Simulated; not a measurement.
## AcClO (P4/nmm): the host for defect calculations

Before any defect goes in: AcClO (P4/nmm) at rest, and how it screens a charge.

Program: an electronic-structure code. Level of theory: plane-wave PAW DFT, PBEsol; relaxation of the host's cell and atoms; PAW set dft+soft_1, in the first sound run; inputs show where later runs differ. Results are calculated unless marked as measured.

### 1. Set-up

Symmetry: P4/nmm, No. 129, tetragonal system. The conventional cell has a = 4.259 Å, b = 4.259 Å, c = 7.123 Å, α = 90.00°, β = 90.00°, γ = 90.00°. Ac has 4 O at 2.48 Å and 6 Cl at 3.24 to 3.89 Å and 4 Ac at 3.93 Å nearest. Cl has 6 Ac at 3.24 to 3.89 Å nearest. Nearest to O lie 4 Ac at 2.48 Å. Farther neighbours and most contacts between anions are not listed.

### 2. Host cell relaxation

Lattice and positions are set free, within the symmetry that the program keeps.

cell/input.yaml

```yaml
crystal:
  lattice:
    - [4.2592254, 0.0, 0.0]
    - [0.0, 4.2592254, 0.0]
    - [0.0, 0.0, 7.1227163]
  atoms:
    - { symbol: Ac, position: [0.0, 0.5, 0.82249259] }
    - { symbol: Ac, position: [0.5, 0.0, 0.17750741] }
    - { symbol: Cl, position: [0.5, 0.0, 0.63170585] }
    - { symbol: Cl, position: [0.0, 0.5, 0.36829415] }
    - { symbol: O, position: [0.0, 0.0, 0.0] }
    - { symbol: O, position: [0.5, 0.5, 0.0] }
basis:
  ecutwfc: 420
  xc_grid: 2
hamiltonian:
  xc: pbesol
  pseudopotentials:
    kind: paw
    paw: { Cl: "soft_1/Cl.paw", O: "soft_1/O.paw" }
    xc_functional: pbe
kpoints:
  mp_grid: { grid: [7, 7, 4] }
scf:
  occupations: { method: fixed }
  max_iter: 100
relax:
  f_tol: 0.005
  max_steps: 60
  cell: {}
output:
  forces: true
  stress: true
checkpoint:
  write: "../cell.run"
  compress: false
  write_wavefunctions: false
  write_every: 100000
```

Command:

```
dft run input.yaml --threads 4 --pin off --max-ram 17899MiB --backend cpu --events-out ev --progress --plain --runs-dir out
```

Numbers of over 12 decimals in the logs are rounded to 6 here.

Log:

```text
[... repeated set-up lines and file paths are left out, and long positions are rounded to six places ...]
Warning: basis.ecutwfc = 420 eV is below the records' recommended 590 eV, and the density's cutoff is lower with it unless basis.ecutrho_ratio is high enough to keep the records' density cutoff: compare with a run at a higher cutoff
Engine: dft, aarch64-unknown-linux-gnu
Pseudopotentials: kind: paw
Pseudopotential: Ac, paw, valence charge 21, recommended cutoff 590 eV (normal), Ac.paw
Pseudopotential: Cl, paw, valence charge 7, recommended cutoff 420 eV (normal), soft_1/Cl.paw
Pseudopotential: O, paw, valence charge 6, recommended cutoff 420 eV (normal), soft_1/O.paw
Functional definition: PBEsol
  exchange = pbesol_x
  correlation = pbesol_c
Crystal: 6 atoms, lattice volume = 129.213 Å³
Basis set: ecut = 420 eV, 2511 PW (Γ), exchange–correlation on 64×64×108 points (8 copies of the dense FFT grid, shifted against one another)
Bands: 41, of which v1, the nominal top of the filled ones, is band 34 counted from 1 (33 counted from 0)
Symmetry: 16 space group operations
Space group: P4/nmm (ITA 129), of the structure as read, at distance tolerance 5.1e-5 Å
k-points: 30 of 196
Non-local potential: Ac, projectors of the file, l = 0: 3, l = 1: 3, l = 2: 3, l = 3: 3
Non-local potential: Cl, projectors of the file, l = 0: 2, l = 1: 2, l = 2: 1
Non-local potential: O, projectors of the file, l = 0: 2, l = 1: 2, l = 2: 1
PAW form: soft (Blöchl's): semilocal exchange-correlation on the pseudo side does not see the compensation charge
PAW frozen core: Ac, regenerated for the run's functional, and the local potential with it (the file was generated under x = pbe(κ = 0.804, μ = 0.219515), c = pbe(β = 0.066725))
PAW frozen core: Cl, regenerated for the run's functional, and the local potential with it (the file was generated under x = pbe(κ = 0.804, μ = 0.219515), c = pbe(β = 0.066725))
PAW frozen core: O, regenerated for the run's functional, and the local potential with it (the file was generated under x = pbe(κ = 0.804, μ = 0.219515), c = pbe(β = 0.066725))
PAW one-centre angular grid: Ac, 590 points (default); XC on 64 Gauss nodes
PAW one-centre angular grid: Cl, 110 points (default); XC on 64 Gauss nodes
PAW one-centre angular grid: O, 110 points (default); XC on 64 Gauss nodes
Initial density: superposition of atomic densities (chi_scale 0.1, normalization cell, long waves kept (reshape's long-wave potential 0.04 eV rms))
Initial wavefunctions: pseudopotential atomic-orbital guess
Functional: x = pbesol(κ = 0.804, μ = 0.123457), c = pbesol(β = 0.046)
SCF iter   1: F=—  HF=-34979.147161 eV  |F-HF|=—  |Δ(HF+E_count)|=         —  Δρ=7.06e-2  dr2=1.63e1  ethr=3.10e-3  ⟨swp⟩=9.3  Hψ=5399  notcnv=0  defer=130
preconditioner: auto → Resta (q_TF=auto, 2.451 Å⁻¹)  ε∞=4.1  [insulator: Δε(μ)=2.354 eV  Ē_g=12.354 eV  n_scr=36 (ndim 8)  ℏωp=21.7 eV  f_vac=0.010  ε∞_Penn≈4.1]
SCF iter   2: F=—  HF=-34974.968571 eV  |F-HF|=—  |Δ(HF+E_count)|=    4.18e0  Δρ=2.50e-2  dr2=2.32e0  ethr=3.10e-3  ⟨swp⟩=6.3  Hψ=3087  notcnv=0  defer=122
SCF iter   3: F=—  HF=-34974.211170 eV  |F-HF|=—  |Δ(HF+E_count)|=   7.57e-1  Δρ=1.42e-2  dr2=3.99e-1  ethr=3.10e-3  ⟨swp⟩=5.1  Hψ=2380  notcnv=0  defer=104
automatic band count: iteration 3 solves 40 bands in place of 41: the levels show a gap, and the empty bands left out lie too high to hold charge; the band table lists the bands solved (type scf.n_extra_bands for more)
SCF iter   4: F=—  HF=-34974.092285 eV  |F-HF|=—  |Δ(HF+E_count)|=   1.19e-1  Δρ=9.01e-3  dr2=1.22e-1  ethr=5.87e-4  ⟨swp⟩=4.3  Hψ=2082  notcnv=0  defer=89
automatic band count: iteration 4 solves 39 bands in place of 40: the levels show a gap, and the empty bands left out lie too high to hold charge; the band table lists the bands solved (type scf.n_extra_bands for more)
SCF iter   5: F=—  HF=-34974.069127 eV  |F-HF|=—  |Δ(HF+E_count)|=   2.32e-2  Δρ=2.56e-3  dr2=6.82e-3  ethr=1.79e-4  ⟨swp⟩=3.7  Hψ=2095  notcnv=0  defer=90
SCF iter   6: F=—  HF=-34974.071166 eV  |F-HF|=—  |Δ(HF+E_count)|=   2.04e-3  Δρ=4.29e-4  dr2=2.77e-4  ethr=1.00e-5  ⟨swp⟩=3.5  Hψ=2014  notcnv=0  defer=90
SCF iter   7: F=—  HF=-34974.071362 eV  |F-HF|=—  |Δ(HF+E_count)|=   1.97e-4  Δρ=1.20e-4  dr2=1.73e-5  ethr=4.07e-7  ⟨swp⟩=2.2  Hψ=1970  notcnv=0  defer=90
SCF iter   8: F=—  HF=-34974.071335 eV  |F-HF|=—  |Δ(HF+E_count)|=   2.72e-5  Δρ=3.59e-5  dr2=1.75e-6  ethr=2.54e-8  ⟨swp⟩=2.0  Hψ=2072  notcnv=0  defer=89
SCF iter   9: F=-34974.071337 eV  HF=-34974.071337 eV  |F-HF|=2.62e-8  |Δ(HF+E_count)|=   1.99e-6  Δρ=6.07e-6  dr2=4.56e-8  ethr=1.47e-10  ⟨swp⟩=3.9  Hψ=5455  notcnv=0
SCF 1 converged in 9 iterations: F = -34974.071337 eV  dr2 = 4.56e-8
  greatest PAW one-centre occupation: 0.994 electrons in one spin orbital (limit 2), on the Ac atom at site 1 (counted from 0), in its partial waves of l = 2
relax step   1: F+E_penalty+E_count = -34974.07133723 eV  Δ(F+E_penalty+E_count) = +0.000e0 eV  max|allowed force component| = 1.450e-1 eV/Å  Δτ_max = 0.0000 Å  P = -2.673 GPa  Ω = 129.213 Å³  (9 SCF iters, dr2 threshold 1.00e-7 eV, accepted)
[... the SCF cycles and remarks between the steps are left out from here to the last step ...]
relax step   2: F+E_penalty+E_count = -34974.10668157 eV  Δ(F+E_penalty+E_count) = -3.534e-2 eV  max|allowed force component| = 5.957e-1 eV/Å  Δτ_max = 0.0019 Å  P = +3.880 GPa  Ω = 121.313 Å³  energy of the carried Pulay correction = +5.785e-2 eV  (7 SCF iters, dr2 threshold 6.00e-7 eV, rejected (line search))
relax step   3: F+E_penalty+E_count = -34974.13017759 eV  Δ(F+E_penalty+E_count) = -5.884e-2 eV  max|allowed force component| = 1.122e-1 eV/Å  Δτ_max = 0.0174 Å  P = -0.109 GPa  Ω = 125.274 Å³  energy of the carried Pulay correction = +2.840e-2 eV  (9 SCF iters, accepted)
relax step   4: F+E_penalty+E_count = -34974.13020452 eV  Δ(F+E_penalty+E_count) = -2.693e-5 eV  max|allowed force component| = 5.682e-2 eV/Å  Δτ_max = 0.0092 Å  P = +0.080 GPa  Ω = 125.360 Å³  energy of the carried Pulay correction = +2.777e-2 eV  (5 SCF iters, dr2 threshold 6.00e-7 eV, accepted)
relax step   5: F+E_penalty+E_count = -34974.13043796 eV  Δ(F+E_penalty+E_count) = -2.334e-4 eV  max|allowed force component| = 2.010e-3 eV/Å  Δτ_max = 0.0029 Å  P = +0.000 GPa  Ω = 125.351 Å³  energy of the carried Pulay correction = +2.783e-2 eV  (5 SCF iters, dr2 threshold 2.02e-7 eV, accepted)
relax step   6: F+E_penalty+E_count = -34974.10686800 eV  Δ(F+E_penalty+E_count) = +2.357e-2 eV  max|allowed force component| = 2.057e-3 eV/Å  Δτ_max = 0.0000 Å  P = -0.390 GPa  Ω = 125.351 Å³  stress off target by 3.92e-1 GPa  SCF on the basis re-selected at this cell (its energy is not comparable with the rows above)  (7 SCF iters)
relax step   7: F+E_penalty+E_count = -34974.11160735 eV  Δ(F+E_penalty+E_count) = -4.739e-3 eV  max|allowed force component| = 3.115e-3 eV/Å  Δτ_max = 0.0027 Å  P = -0.031 GPa  Ω = 124.798 Å³  energy of the carried Pulay correction = +3.994e-3 eV  (5 SCF iters, dr2 threshold 3.84e-7 eV, accepted)
relax step   8: F+E_penalty+E_count = -34974.10707361 eV  Δ(F+E_penalty+E_count) = +4.534e-3 eV  max|allowed force component| = 3.134e-3 eV/Å  Δτ_max = 0.0000 Å  P = -0.072 GPa  Ω = 124.798 Å³  stress off target by 8.59e-2 GPa  SCF on the basis re-selected at this cell (its energy is not comparable with the rows above)  (6 SCF iters)
relax step   9: F+E_penalty+E_count = -34974.10800044 eV  Δ(F+E_penalty+E_count) = -9.268e-4 eV  max|allowed force component| = 1.102e-3 eV/Å  Δτ_max = 0.0008 Å  P = -0.003 GPa  Ω = 124.676 Å³  energy of the carried Pulay correction = +8.917e-4 eV  (5 SCF iters, dr2 threshold 1.85e-8 eV, accepted)
iter 1 solved again at ethr=1.30e-7 eV; its pass at ethr=3.10e-3 eV (dr2=8.86e-5 eV) is discarded
SCF iter   1: F=—  HF=-34974.106956 eV  |F-HF|=—  |Δ(HF+E_count)|=         —  Δρ=2.55e-5  dr2=1.61e-7  ethr=1.30e-7  ⟨swp⟩=4.6  Hψ=8351  notcnv=0  defer=150
SCF iter   2: F=—  HF=-34974.106941 eV  |F-HF|=—  |Δ(HF+E_count)|=   1.48e-5  Δρ=1.13e-5  dr2=2.90e-8  ethr=2.37e-10  ⟨swp⟩=2.4  Hψ=2249  notcnv=0  defer=149
SCF iter   3: F=—  HF=-34974.106941 eV  |F-HF|=—  |Δ(HF+E_count)|=   6.57e-9  Δρ=2.77e-6  dr2=6.56e-9  ethr=4.26e-11  ⟨swp⟩=2.0  Hψ=2182  notcnv=0  defer=149
SCF iter   4: F=—  HF=-34974.106941 eV  |F-HF|=—  |Δ(HF+E_count)|=   1.03e-9  Δρ=7.20e-7  dr2=4.00e-10  ethr=9.65e-12  ⟨swp⟩=2.0  Hψ=1822  notcnv=0  defer=149
SCF iter   5: F=-34974.106941 eV  HF=-34974.106941 eV  |F-HF|=2.91e-11  |Δ(HF+E_count)|=  2.76e-10  Δρ=1.80e-7  dr2=5.27e-11  ethr=1.00e-12  ⟨swp⟩=5.0  Hψ=4776  notcnv=0
SCF 10 converged in 5 iterations: F = -34974.106941 eV  dr2 = 5.27e-11
relax step  10: F+E_penalty+E_count = -34974.10694141 eV  Δ(F+E_penalty+E_count) = +1.059e-3 eV  max|allowed force component| = 1.105e-3 eV/Å  Δτ_max = 0.0000 Å  P = -0.008 GPa  Ω = 124.676 Å³  stress off target by 1.01e-2 GPa  SCF on the basis re-selected at this cell (its energy is not comparable with the rows above)  (5 SCF iters)
basis re-selected at this cell: Δ(F+E_penalty+E_count) = +1.059e-3 eV, ΔP = -0.005 GPa vs the last step (what re-selecting the basis moved, of the pressure what is left beyond the Pulay correction that the steps carried, after the strain that the cell walked [...]
SCF converged after 5 iterations
Free energy (F): -34974.106941 eV
Harris-Foulkes:  -34974.106941 eV  (|F-HF|=2.91e-11)
Internal energy: -34974.106941 eV  (E = F + TS)
E sigma→0 (E₀):  -34974.106941 eV
Fermi energy:    9.388359 eV
--- Per-component energies (eV) ---
  E_band       = -1198.891049
  E_kinetic    = 1443.875892
  E_local      = -8349.297942  (includes V_loc(G=0)·N_el)
  E_nonlocal   = 1439.160676
  E_hartree    = 3050.837802
  E_xc         = -1586.774852
  E_vxc        = -867.795680  (∫ρ·V_xc dr)
  E_paw        = -24554.328594  (= ΣΔE_a)
  E_vpaw       = -966.659915  (= ΣTr[D̂ρ^β])
  E_aug_tail   = 0.150597  (compensation charges beyond the density's cutoff)
  E_ewald      = -6418.433578
  E_core_change = 0.703058  (= ΣΔE_core)
  E_smearing   = -0.000000  (= −TS)
  E_closure    = 0.000000  (closes the sum)
  Σ components = -34974.106941   (vs F -34974.106941, Δ=0.00e0)
--- Forces (eV/Å), atoms counted from 1 ---
  atom   1  Ac     0.00000000     0.00000000     0.00032503
  atom   2  Ac    -0.00000000     0.00000000    -0.00032503
  atom   3  Cl     0.00000000     0.00000000    -0.00110456
  atom   4  Cl    -0.00000000     0.00000000     0.00110456
  atom   5  O      0.00000000     0.00000000    -0.00000000
  atom   6  O     -0.00000000     0.00000000     0.00000000
  max |Σ_I F_I| component: 2.78e-17 eV/Å
--- Stress (GPa, compression-positive) ---
       -0.007116       0.000000       0.000000
        0.000000      -0.007116       0.000000
        0.000000       0.000000      -0.010058
  P = ⅓ Tr σ = -0.0081 GPa (-0.081 kbar)
--- Relaxed structure (7 steps of the walk, 6 accepted, 3 SCFs on fresh bases) ---
  F+E_penalty+E_count = -34974.10694141 eV   max|allowed force component| = 1.105e-3 eV/Å   (the final SCF, on the basis selected at the relaxed cell)
  cell:  # Å, volume = 124.6761 Å³
    - [4.208899, 0, 0.0]
    - [0, 4.208899, 0.0]
    - [0.0, 0.0, 7.037954]
  atoms:
    - { symbol: Ac, position: [0, 0.5, 0.820434] }
    - { symbol: Ac, position: [0.5, 0, 0.179566] }
    - { symbol: Cl, position: [0.5, 0, 0.631462] }
    - { symbol: Cl, position: [0, 0.5, 0.368538] }
    - { symbol: O, position: [0, 0, 0] }
    - { symbol: O, position: [0.5, 0.5, 0] }
```

The job ended after 25 s (4 threads of Arm Neoverse V1, shared host; peak memory 0.63 GiB).

The steps of the relaxation:

| step | energy less that of the first step (eV) | largest force component (eV/Å) | pressure (GPa) | volume (Å³) |
| --- | --- | --- | --- | --- |
| 1 | 0.0000 | 0.1450 | -2.67 | 129.21 |
| 2 | -0.0353 | 0.5957 | 3.88 | 121.31 |
| 3 | -0.0588 | 0.1122 | -0.11 | 125.27 |
| 4 | -0.0589 | 0.0568 | 0.08 | 125.36 |
| 5 | -0.0591 | 0.0020 | 0.00 | 125.35 |
| 6 | -0.0355 | 0.0021 | -0.39 | 125.35 |
| 7 | -0.0403 | 0.0031 | -0.03 | 124.80 |
| 8 | -0.0357 | 0.0031 | -0.07 | 124.80 |
| 9 | -0.0367 | 0.0011 | 0.00 | 124.68 |
| 10* | -0.0356 | 0.0011 | -0.01 | 124.68 |

Relaxation steps marked * repeat the geometry before them on a plane-wave basis chosen anew for their cell, so energy and pressure can jump there. The log counts 3 steps on a newly chosen plane-wave basis, not all of them marked here; energy and pressure can jump at such steps. Relaxation step 2 was tried and not accepted.

The run keeps the 16 symmetry operations that it works with, so distortions that break them were not tested.

| conventional cell, symmetrised | before | after | change |
| --- | --- | --- | --- |
| a (Å) | 4.259 | 4.209 | -1.2 % |
| b (Å) | 4.259 | 4.209 | -1.2 % |
| c (Å) | 7.123 | 7.038 | -1.2 % |
| volume (Å³/atom) | 21.54 | 20.78 | -3.5 % |

The atoms that moved most (Å, as changes of fractional coordinates times the final cell):

| atom | dx | dy | dz | length |
| --- | --- | --- | --- | --- |
| Ac2 | 0.000 | 0.000 | 0.014 | 0.014 |
| Ac1 | 0.000 | 0.000 | -0.014 | 0.014 |

Final coordinates:

```xyz
6
Lattice="4.2089 0.0000 0.0000 0.0000 4.2089 0.0000 0.0000 0.0000 7.0380" Properties=species:S:1:pos:R:3 pbc="T T T"
Ac    0.0000    2.1044    5.7742
Ac    2.1044    0.0000    1.2638
Cl    2.1044    0.0000    4.4442
Cl    0.0000    2.1044    2.5938
O     0.0000    0.0000    0.0000
O     2.1044    2.1044    0.0000
```

Numbers from this step:

```yaml
pressure: -0.008097 GPa
```

The relaxation ends with a largest force component of 0.0011 eV/Å and a pressure of -0.01 GPa.

(Part 1 of 3 ends here.)

[Logs are printed without paths, hosts, clocks, repeated set-up lines and the standing remarks that a program may print on its own settings, such as how far it seeks lower states.]

[Hosts, paths, dates, database ids (printed as entryN), source tags and the programs' standing remarks are cut or masked in the printed files.]

[Runs of the host that timed out are not shown.]

[For some hosts the program warned that the k-mesh of the response run may be too coarse for force constants and the static dielectric constant; such warnings are not always shown.]
